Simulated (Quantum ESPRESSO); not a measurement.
# Magnetic state of Fe3Ge from several starts, part 2 of 2

A self-consistent run ends on one state, which hangs on the start. Several orders of Fe3Ge are started in Quantum ESPRESSO and their energies compared.

Quantum ESPRESSO 7.5; PBE; plane waves with GBRV 1.5 PBE potentials, no spin-orbit coupling.

So far, absolute magnetization (μB): step 2 (run 1 (ferro +++)) 7.19.

**4. Run 3, typed as antiferro q=(0,0,1/2) +−+−−+**

This order needs a doubled cell of 8 atoms.

pw.in

```
&CONTROL
  calculation = 'scf'
  prefix = 'pwscf'
  outdir = './tmp'
  pseudo_dir = './pseudo'
  disk_io = 'nowf'
/
&SYSTEM
  ibrav = 0
  celldm(1) = 8
  nat = 8
  ntyp = 3
  ecutwfc = 40
  ecutrho = 280
  nbnd = 77
  occupations = 'smearing'
  smearing = 'fd'
  degauss = 0.00367493
  nspin = 2
  starting_magnetization(1) = 0.175
  starting_magnetization(2) = -0.175
  starting_magnetization(3) = 0
/
&ELECTRONS
  conv_thr = 1.6d-08
  electron_maxstep = 150
  mixing_beta = 0.3
/
ATOMIC_SPECIES
Fe1    55.8450 fe_pbe_v1.5.uspp.F.UPF
Fe2    55.8450 fe_pbe_v1.5.uspp.F.UPF
Ge     72.6300 ge_pbe_v1.4.uspp.F.UPF
CELL_PARAMETERS alat
   0.8646679327313    0.0000000000000    0.0000000000000
   0.0000000000000    0.8646679327313    0.0000000000000
   0.0000000000000    0.0000000000000    1.7293358654626
ATOMIC_POSITIONS crystal
Fe1     0.0000000000    0.5000000000    0.2500000000
Fe2     0.0000000000    0.5000000000    0.7500000000
Fe1     0.5000000000    0.5000000000    0.0000000000
Fe2     0.5000000000    0.5000000000    0.5000000000
Fe2     0.5000000000    0.0000000000    0.2500000000
Fe1     0.5000000000    0.0000000000    0.7500000000
Ge      0.0000000000    0.0000000000    0.0000000000
Ge      0.0000000000    0.0000000000    0.5000000000
K_POINTS automatic
8 8 4 0 0 0
```

Launch:

```sh
$ OMP_NUM_THREADS=1 mpirun -n 4 pw.x -nk 4 -in pw.in > pw.out
```

Log:

```text
     [... lines left out ...]
Program PWSCF v.7.5 starts
     [... lines left out ...]
     number of atoms/cell      =            8
     [... lines left out ...]
     number of electrons       =       124.00
     number of Kohn-Sham states=           77
     kinetic-energy cutoff     =      40.0000  Ry
     charge density cutoff     =     280.0000  Ry
     scf convergence threshold =      1.6E-08
     [... lines left out ...]
      8 Sym. Ops. (no inversion) found
     [... lines left out ...]
     number of k points=    45  Fermi-Dirac smearing, width (Ry)=  0.0037
     [... lines left out ...]
     iteration # 22     ecut=    40.00 Ry     beta= 0.30
     [... lines left out ...]
     Magnetic moment per site  (integrated on atomic sphere of radius R)
     atom   1 (R=0.252)  charge= 14.6752  magn=  2.0745
     atom   2 (R=0.252)  charge= 14.6752  magn= -2.0743
     atom   3 (R=0.252)  charge= 14.6677  magn=  2.1570
     atom   4 (R=0.252)  charge= 14.6686  magn= -2.1571
     atom   5 (R=0.252)  charge= 14.6752  magn= -2.0743
     atom   6 (R=0.252)  charge= 14.6752  magn=  2.0745
     atom   7 (R=0.252)  charge= 12.2127  magn= -0.0166
     atom   8 (R=0.252)  charge= 12.2136  magn=  0.0166
     [... lines left out ...]
     the Fermi energy is    17.4015 ev
!    total energy              =   -1929.34571295 Ry
     estimated scf accuracy    <       0.00000001 Ry
     smearing contrib. (-TS)   =      -0.00620271 Ry
     [... lines left out ...]
     total magnetization       =     0.00 Bohr mag/cell
     absolute magnetization    =    13.11 Bohr mag/cell
     convergence has been achieved in  22 iterations
```

The job ended after 2.7 min (4 MPI ranks of Intel Xeon Platinum 8488C (Sapphire Rapids), shared host; peak memory 0.85 GiB).

Spin moment in the atom's sphere by atom:

| atom | spin moment in the atom's sphere (μB) |
| --- | --- |
| Fe1 | 2.07 |
| Fe2 | -2.07 |
| Fe3 | 2.16 |
| Fe4 | -2.16 |
| Fe5 | -2.07 |
| Fe6 | 2.07 |
| Ge7 | -0.02 |
| Ge8 | 0.02 |

This step gave:

| Property | Result |
| --- | --- |
| smearing term TS | 0.08439 eV |
| magnetization | 0 μB |
| absolute magnetization | 13.11 μB |
| final state | antiferromagnetic |

**5. Run 4 (antiferro q=(1/2,1/2,1/2) +−+−+−)**

This order needs a doubled cell of 8 atoms.

pw.in

```
&CONTROL
  calculation = 'scf'
  prefix = 'pwscf'
  outdir = './tmp'
  pseudo_dir = './pseudo'
  disk_io = 'nowf'
/
&SYSTEM
  ibrav = 0
  celldm(1) = 8
  nat = 8
  ntyp = 3
  ecutwfc = 40
  ecutrho = 280
  nbnd = 77
  occupations = 'smearing'
  smearing = 'fd'
  degauss = 0.00367493
  nspin = 2
  starting_magnetization(1) = 0.175
  starting_magnetization(2) = -0.175
  starting_magnetization(3) = 0
/
&ELECTRONS
  conv_thr = 1.6d-08
  electron_maxstep = 150
  mixing_beta = 0.3
/
ATOMIC_SPECIES
Fe1    55.8450 fe_pbe_v1.5.uspp.F.UPF
Fe2    55.8450 fe_pbe_v1.5.uspp.F.UPF
Ge     72.6300 ge_pbe_v1.4.uspp.F.UPF
CELL_PARAMETERS alat
   1.7293358654626    0.0000000000000    0.0000000000000
   0.8646679327313    0.8646679327313    0.0000000000000
   0.8646679327313    0.0000000000000    0.8646679327313
ATOMIC_POSITIONS crystal
Fe1     0.5000000000    0.5000000000    0.5000000000
Fe2     0.0000000000    0.5000000000    0.5000000000
Fe1     0.0000000000    0.5000000000    0.0000000000
Fe2     0.5000000000    0.5000000000    0.0000000000
Fe1     0.0000000000    0.0000000000    0.5000000000
Fe2     0.5000000000    0.0000000000    0.5000000000
Ge      0.0000000000    0.0000000000    0.0000000000
Ge      0.5000000000    0.0000000000    0.0000000000
K_POINTS automatic
4 8 8 0 0 0
```

Log:

```text
     [... lines left out ...]
Program PWSCF v.7.5 starts
     [... lines left out ...]
     number of atoms/cell      =            8
     [... lines left out ...]
     number of electrons       =       124.00
     number of Kohn-Sham states=           77
     kinetic-energy cutoff     =      40.0000  Ry
     charge density cutoff     =     280.0000  Ry
     scf convergence threshold =      1.6E-08
     [... lines left out ...]
     12 Sym. Ops., with inversion, found
     [... lines left out ...]
     number of k points=    35  Fermi-Dirac smearing, width (Ry)=  0.0037
     [... lines left out ...]
     iteration # 14     ecut=    40.00 Ry     beta= 0.30
     [... lines left out ...]
     Magnetic moment per site  (integrated on atomic sphere of radius R)
     atom   1 (R=0.252)  charge= 14.6692  magn=  2.1470
     atom   2 (R=0.252)  charge= 14.6691  magn= -2.1470
     atom   3 (R=0.252)  charge= 14.6691  magn=  2.1470
     atom   4 (R=0.252)  charge= 14.6692  magn= -2.1471
     atom   5 (R=0.252)  charge= 14.6691  magn=  2.1470
     atom   6 (R=0.252)  charge= 14.6692  magn= -2.1471
     atom   7 (R=0.252)  charge= 12.2185  magn= -0.0002
     atom   8 (R=0.252)  charge= 12.2187  magn=  0.0003
     [... lines left out ...]
     the Fermi energy is    17.2549 ev
!    total energy              =   -1929.36688112 Ry
     estimated scf accuracy    <       0.00000001 Ry
     smearing contrib. (-TS)   =      -0.00481291 Ry
     [... lines left out ...]
     total magnetization       =    -0.00 Bohr mag/cell
     absolute magnetization    =    13.45 Bohr mag/cell
     convergence has been achieved in  14 iterations
```

Wall time 1.8 min (4 MPI ranks); peak memory 0.81 GiB.

Read from the output:

```yaml
smearing_term_ts: 0.06548 eV
magnetization: 0 μB
absolute_magnetization: 13.45 μB
final_state: antiferromagnetic
largest_moment: 2.147 μB
```

**6. Run 5, typed as ferri ++−**

pw.in

```
&CONTROL
  calculation = 'scf'
  prefix = 'pwscf'
  outdir = './tmp'
  pseudo_dir = './pseudo'
  disk_io = 'nowf'
/
&SYSTEM
  ibrav = 0
  celldm(1) = 8
  nat = 4
  ntyp = 3
  ecutwfc = 40
  ecutrho = 280
  nbnd = 42
  occupations = 'smearing'
  smearing = 'fd'
  degauss = 0.00367493
  nspin = 2
  starting_magnetization(1) = 0.175
  starting_magnetization(2) = -0.175
  starting_magnetization(3) = 0
/
&ELECTRONS
  conv_thr = 8d-09
  electron_maxstep = 150
  mixing_beta = 0.3
/
ATOMIC_SPECIES
Fe1    55.8450 fe_pbe_v1.5.uspp.F.UPF
Fe2    55.8450 fe_pbe_v1.5.uspp.F.UPF
Ge     72.6300 ge_pbe_v1.4.uspp.F.UPF
CELL_PARAMETERS alat
   0.8646679327313    0.0000000000000    0.0000000000000
   0.0000000000000    0.8646679327313    0.0000000000000
   0.0000000000000    0.0000000000000    0.8646679327313
ATOMIC_POSITIONS crystal
Fe1     0.0000000000    0.5000000000    0.5000000000
Fe1     0.5000000000    0.5000000000    0.0000000000
Fe2     0.5000000000    0.0000000000    0.5000000000
Ge      0.0000000000    0.0000000000    0.0000000000
K_POINTS automatic
8 8 8 0 0 0
```

Log:

```text
     [... lines left out ...]
Program PWSCF v.7.5 starts
     [... lines left out ...]
     number of atoms/cell      =            4
     [... lines left out ...]
     number of electrons       =        62.00
     number of Kohn-Sham states=           42
     kinetic-energy cutoff     =      40.0000  Ry
     charge density cutoff     =     280.0000  Ry
     scf convergence threshold =      8.0E-09
     [... lines left out ...]
     16 Sym. Ops., with inversion, found
     [... lines left out ...]
     number of k points=    75  Fermi-Dirac smearing, width (Ry)=  0.0037
     [... lines left out ...]
     iteration # 18     ecut=    40.00 Ry     beta= 0.30
     [... lines left out ...]
     Magnetic moment per site  (integrated on atomic sphere of radius R)
     atom   1 (R=0.252)  charge= 14.6649  magn=  2.2960
     atom   2 (R=0.252)  charge= 14.6649  magn=  2.2960
     atom   3 (R=0.252)  charge= 14.6819  magn= -1.9790
     atom   4 (R=0.252)  charge= 12.2166  magn= -0.0298
     [... lines left out ...]
     the Fermi energy is    17.4735 ev
!    total energy              =    -964.67080725 Ry
     estimated scf accuracy    <          3.6E-09 Ry
     smearing contrib. (-TS)   =      -0.00306440 Ry
     [... lines left out ...]
     total magnetization       =     2.56 Bohr mag/cell
     absolute magnetization    =     6.84 Bohr mag/cell
     convergence has been achieved in  18 iterations
```

The job ended after 47 s (4 MPI ranks; peak memory 0.52 GiB; 3.1 min of CPU time).

This step gave:

* smearing term TS: 0.04169 eV
* magnetization: 2.557 μB
* absolute magnetization: 6.841 μB
* final state: ferrimagnetic
* largest moment: 2.296 μB

**7. Start 6: antiferro q=(0,0,1/2) +−+−+−**

This order needs a doubled cell of 8 atoms.

pw.in

```
&CONTROL
  calculation = 'scf'
  prefix = 'pwscf'
  outdir = './tmp'
  pseudo_dir = './pseudo'
  disk_io = 'nowf'
/
&SYSTEM
  ibrav = 0
  celldm(1) = 8
  nat = 8
  ntyp = 3
  ecutwfc = 40
  ecutrho = 280
  nbnd = 77
  occupations = 'smearing'
  smearing = 'fd'
  degauss = 0.00367493
  nspin = 2
  starting_magnetization(1) = 0.175
  starting_magnetization(2) = -0.175
  starting_magnetization(3) = 0
/
&ELECTRONS
  conv_thr = 1.6d-08
  electron_maxstep = 150
  mixing_beta = 0.3
/
ATOMIC_SPECIES
Fe1    55.8450 fe_pbe_v1.5.uspp.F.UPF
Fe2    55.8450 fe_pbe_v1.5.uspp.F.UPF
Ge     72.6300 ge_pbe_v1.4.uspp.F.UPF
CELL_PARAMETERS alat
   0.8646679327313    0.0000000000000    0.0000000000000
   0.0000000000000    0.8646679327313    0.0000000000000
   0.0000000000000    0.0000000000000    1.7293358654626
ATOMIC_POSITIONS crystal
Fe1     0.0000000000    0.5000000000    0.2500000000
Fe2     0.0000000000    0.5000000000    0.7500000000
Fe1     0.5000000000    0.5000000000    0.0000000000
Fe2     0.5000000000    0.5000000000    0.5000000000
Fe1     0.5000000000    0.0000000000    0.2500000000
Fe2     0.5000000000    0.0000000000    0.7500000000
Ge      0.0000000000    0.0000000000    0.0000000000
Ge      0.0000000000    0.0000000000    0.5000000000
K_POINTS automatic
8 8 4 0 0 0
```

Log:

```text
     [... lines left out ...]
Program PWSCF v.7.5 starts
     [... lines left out ...]
     number of atoms/cell      =            8
     [... lines left out ...]
     number of electrons       =       124.00
     number of Kohn-Sham states=           77
     kinetic-energy cutoff     =      40.0000  Ry
     charge density cutoff     =     280.0000  Ry
     scf convergence threshold =      1.6E-08
     [... lines left out ...]
      8 Sym. Ops. (no inversion) found
     [... lines left out ...]
     number of k points=    45  Fermi-Dirac smearing, width (Ry)=  0.0037
     [... lines left out ...]
     iteration # 22     ecut=    40.00 Ry     beta= 0.30
     [... lines left out ...]
     Magnetic moment per site  (integrated on atomic sphere of radius R)
     atom   1 (R=0.252)  charge= 14.6690  magn=  2.3319
     atom   2 (R=0.252)  charge= 14.6690  magn= -2.3319
     atom   3 (R=0.252)  charge= 14.6743  magn=  2.1757
     atom   4 (R=0.252)  charge= 14.6751  magn= -2.1758
     atom   5 (R=0.252)  charge= 14.6690  magn=  2.3319
     atom   6 (R=0.252)  charge= 14.6690  magn= -2.3319
     atom   7 (R=0.252)  charge= 12.2160  magn= -0.0164
     atom   8 (R=0.252)  charge= 12.2168  magn=  0.0164
     [... lines left out ...]
     the Fermi energy is    17.4212 ev
!    total energy              =   -1929.38635444 Ry
     estimated scf accuracy    <          7.3E-09 Ry
     smearing contrib. (-TS)   =      -0.00654483 Ry
     [... lines left out ...]
     total magnetization       =    -0.00 Bohr mag/cell
     absolute magnetization    =    14.28 Bohr mag/cell
     convergence has been achieved in  22 iterations
```

The job ended after 2.6 min (4 MPI ranks; peak memory 0.85 GiB; 10 min of CPU time).

This step gave:

* smearing term TS: 0.08905 eV
* magnetization: 0 μB
* absolute magnetization: 14.28 μB
* final state: antiferromagnetic
* largest moment: 2.332 μB

**8. Run 7 (no spin polarisation)**

pw.in

```
&CONTROL
  calculation = 'scf'
  prefix = 'pwscf'
  outdir = './tmp'
  pseudo_dir = './pseudo'
  disk_io = 'nowf'
/
&SYSTEM
  ibrav = 0
  celldm(1) = 8
  nat = 4
  ntyp = 2
  ecutwfc = 40
  ecutrho = 280
  nbnd = 41
  occupations = 'smearing'
  smearing = 'fd'
  degauss = 0.00367493
/
&ELECTRONS
  conv_thr = 8d-09
  electron_maxstep = 150
  mixing_beta = 0.3
/
ATOMIC_SPECIES
Fe     55.8450 fe_pbe_v1.5.uspp.F.UPF
Ge     72.6300 ge_pbe_v1.4.uspp.F.UPF
CELL_PARAMETERS alat
   0.8646679327313    0.0000000000000    0.0000000000000
   0.0000000000000    0.8646679327313    0.0000000000000
   0.0000000000000    0.0000000000000    0.8646679327313
ATOMIC_POSITIONS crystal
Fe      0.0000000000    0.5000000000    0.5000000000
Fe      0.5000000000    0.5000000000    0.0000000000
Fe      0.5000000000    0.0000000000    0.5000000000
Ge      0.0000000000    0.0000000000    0.0000000000
K_POINTS automatic
8 8 8 0 0 0
```

Log:

```text
     [... lines left out ...]
Program PWSCF v.7.5 starts
     [... lines left out ...]
     number of atoms/cell      =            4
     [... lines left out ...]
     number of electrons       =        62.00
     number of Kohn-Sham states=           41
     kinetic-energy cutoff     =      40.0000  Ry
     charge density cutoff     =     280.0000  Ry
     scf convergence threshold =      8.0E-09
     [... lines left out ...]
     48 Sym. Ops., with inversion, found
     [... lines left out ...]
     number of k points=    35  Fermi-Dirac smearing, width (Ry)=  0.0037
     [... lines left out ...]
     iteration # 11     ecut=    40.00 Ry     beta= 0.30
     [... lines left out ...]
     the Fermi energy is    16.9760 ev
!    total energy              =    -964.60911364 Ry
     estimated scf accuracy    <          4.5E-09 Ry
     smearing contrib. (-TS)   =      -0.00770253 Ry
     [... lines left out ...]
     convergence has been achieved in  11 iterations
```

Run time: 8.9 s. Hardware: 4 MPI ranks; peak memory 0.38 GiB; 35 s of CPU time.

This step gave:

```
smearing term TS : 0.1048 eV
final state      : non-magnetic (no spin polarisation)
```

**9. Energies of the orders**

An order is kept where moments of 0.15 μB or more survive with the typed signs; meshes match where a doubled cell samples the same k points as the first cell.

Ferrimagnetic means that a moment over 0.15 μB on a transition or rare-earth metal, induced ones included, opposes the net moment. Orders:

| start | final state | typed order kept | energy over the lowest (meV a seeded atom) | largest site moment (μB) | net moment (μB a cell of the first run) | mesh matched | CPU time (s) |
| --- | --- | --- | --- | --- | --- | --- | --- |
| ferro +++ | ferromagnetic | yes | 0 | 2.288 | 6.632 | yes | 88.94 |
| antiferro q=(0,1/2,1/2) +-+-+- | antiferromagnetic | yes | 147.2 | 2.217 | 0 | yes | 1035 |
| antiferro q=(0,0,1/2) +-+--+ | antiferromagnetic | yes | 200.9 | 2.157 | 0 | yes | 640.2 |
| antiferro q=(1/2,1/2,1/2) +-+-+- | antiferromagnetic | yes | 152.9 | 2.147 | 0 | yes | 436.9 |
| ferri ++- | ferrimagnetic | yes | 210.1 | 2.296 | 2.557 | yes | 188.8 |
| antiferro q=(0,0,1/2) +-+-+- | antiferromagnetic | yes | 108.7 | 2.332 | 0 | yes | 625.3 |
| no spin polarisation | non-magnetic | - | 489.9 | 0 | 0 | yes | 34.51 |

**10. What came out**

| Item | Value |
| --- | --- |
| lowest state found | ferromagnetic (from ferro +++) |
| largest site moment | 2.29 μB |
| next state with moments | antiferromagnetic, 109 meV a seeded atom higher |
| state without moments | 490 meV a seeded atom higher |

What this shows: This is the lowest of 7 collinear or spinless starts, no proof of the ground state.

[Logs and program files are shortened in this print: banners, set-up blocks, solver, clock and traceback lines can be left out without a mark of their own.]

[Logs are printed without paths, hosts, clocks, repeated set-up lines and the standing remarks that a program may print on its own settings, such as how far it seeks lower states.]

[Hosts, paths, dates, database ids (printed as entryN), source tags and the programs' standing remarks are cut or masked in the printed files.]

[Where a cell is said to come from a database of computed structures, the database is the Materials Project.]
